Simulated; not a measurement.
# InAs (F-43m): in-plane stress against strain, fitted and tested on a withheld row

The database entry behind the starting cell differs from later determinations by our own check (about 0.4 % short), so it need not match the best structure at ambient conditions.

System: InAs (F-43m), 1 As and 1 In in the cell. From the study “InAs (F-43m) under biaxial strain in the (111) plane”.

Method: DFT LDA, scalar-relativistic, plane waves, PAW; PAW set soft_1. Settings shared by all rows: cutoff 420 eV, 12×12×12 k-mesh, Gaussian occupations. The PAW files were made for PBE; the program adapts parts of them to the functional of the run, but their partial waves stay those of PBE, an approximation that was not tested in this session. Only the zone centre was solved, so an instability at another wavevector cannot show here. The k mesh is shifted off Γ, so the gap on the mesh misses a band edge that lies there. The shift also lowers the symmetry that the program can use, which splits degenerate modes slightly; labels are left out.

Stress is positive in compression; energies are extrapolated to zero smearing, and E0 is that at rest; the edges not held and the atoms are relaxed in each cell; all runs use 12×12×12 k points and Gaussian smearing of 0.015 eV.

The table, with one value held back:

| strain (%) | in-plane stress (GPa) |
| --- | --- |
| -4 | 5.553 |
| -3 | 4.065 |
| -2 | 2.643 |
| -1 | 1.292 |
| 0 | 0.010 |
| 1 | -1.187 |
| 2 | -2.306 |
| 3 | -3.344 |
| 4 | ? |

Q: What in-plane stress should the row at strain = 4 % hold? Fit a suitable law to the other rows.

**Law.** Hooke's law makes the stress proportional to the strain at first, and higher-order elasticity bends the line, so a cubic is fitted; stress is positive in compression. In symbols, σ = c0 + c1 x + c2 x² + c3 x³, x in %, with in-plane stress in GPa.

**Fit.** Least squares on 8 rows gives c0 = 0.012959, c1 = -1.23991, c2 = 0.038641 and c3 = 5.8586e-4.

| strain (%) | computed | fit | computed − fit |
| --- | --- | --- | --- |
| -4 | 5.553 | 5.5534 | -0.0004 |
| -3 | 4.065 | 4.0646 | 0.0004 |
| -2 | 2.643 | 2.6427 | 0.0003 |
| -1 | 1.292 | 1.2909 | 0.0011 |
| 0 | 0.010 | 0.0130 | -0.0030 |
| 1 | -1.187 | -1.1877 | 0.0007 |
| 2 | -2.306 | -2.3076 | 0.0016 |
| 3 | -3.344 | -3.3432 | -0.0008 |

The slope at zero strain gives a biaxial modulus of −100 c1 = 124 GPa in the (111) plane.

**Prediction.** At strain = 4 % the law predicts -4.2909 GPa. The computed value is -4.300 GPa, 0.0091 below the prediction (0.2 % of it). The row lies beyond the fitted rows, so this is an extrapolation. The miss is 6.8 times the rms residual of the fit, 0.0013.

Measured cost of this study's runs, whether or not they are used above (LDA, InAs, 2 atoms, k-mesh 12×12×12, cutoff 420 eV), all on 4 threads of Arm Neoverse V1, shared host:

| run | runs | wall time |
| --- | --- | --- |
| cell relaxation | 10 | 8.9 to 30 s each |
| DFPT phonons | 9 | 40 to 46 s each |

[Hosts, paths, dates, database ids (printed as entryN), source tags and the programs' standing remarks are cut or masked in the printed files.]
